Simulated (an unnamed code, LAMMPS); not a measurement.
# Settings and their price: free surface of ionic liquid Pyr13+ acetate at 300 K (136 atoms)

The cell holds 136 atoms: 40 C, 4 N, 84 H and 8 O. Its edges and angles: a = 10.527 Å, b = 10.527 Å, c = 23.147 Å, α = 90.0°, β = 90.0°, γ = 90.0°. 4 Pyr13+, 4 acetate placed at random, at 1.01 g/cm³, as a film with 12 Å of vacuum; overlaps pushed apart, then 10 ps at 340 K with MMFF94 bonds, angles, torsions, charges and radii (Halgren, J. Comput. Chem. 17, 490 (1996)) in harmonic and 12-6 forms; charges of ions scaled by 0.8. Snapshot after 30 ps at 300 K and fixed volume. Vacuum lies along c.

Geometry: as in the input.

Reference run: Kohn-Sham DFT, PBE+D3(BJ), PAW (set soft_2), plane waves (unnamed code), cutoff 420 eV, Γ point, fixed occupations.

- r.m.s. force component: 0.8593 eV/Å
- gap (highest filled to lowest empty level): 2.772 eV
- SCF cycles: 10
- time: 17 s on 4 threads of Intel Xeon Platinum 8488C (Sapphire Rapids), shared host

Variants, in no order:
A. isolated slab (cell lengthened by the program)
B. functional revPBE+D3(BJ)
C. functional LDA (no dispersion)
D. JTH PAW set (1380 eV)

**Question.** Rank the variants by how far their forces lie from the reference's, least first.

A, D, B, C.

```
                                          variant  Δ force, r.m.s. (meV/Å)  share of r.m.s. force (%)
A. isolated slab (cell lengthened by the program)                    0.812                     0.0945
                         D. JTH PAW set (1380 eV)                     9.23                       1.07
                      B. functional revPBE+D3(BJ)                     64.3                       7.49
                C. functional LDA (no dispersion)                      252                       29.4
```

[Logs are printed without paths, hosts, clocks, repeated set-up lines and the standing remarks that a program may print on its own settings, such as how far it seeks lower states.]

[Hosts, paths, dates, database ids (printed as entryN), source tags and the programs' standing remarks are cut or masked in the printed files.]

[The MMFF94 radii named for the starting cell were scaled by 0.96; in molecules described by MMFF94, hydrogen bound to N, O or S took a small fixed 12-6 site in their place.]
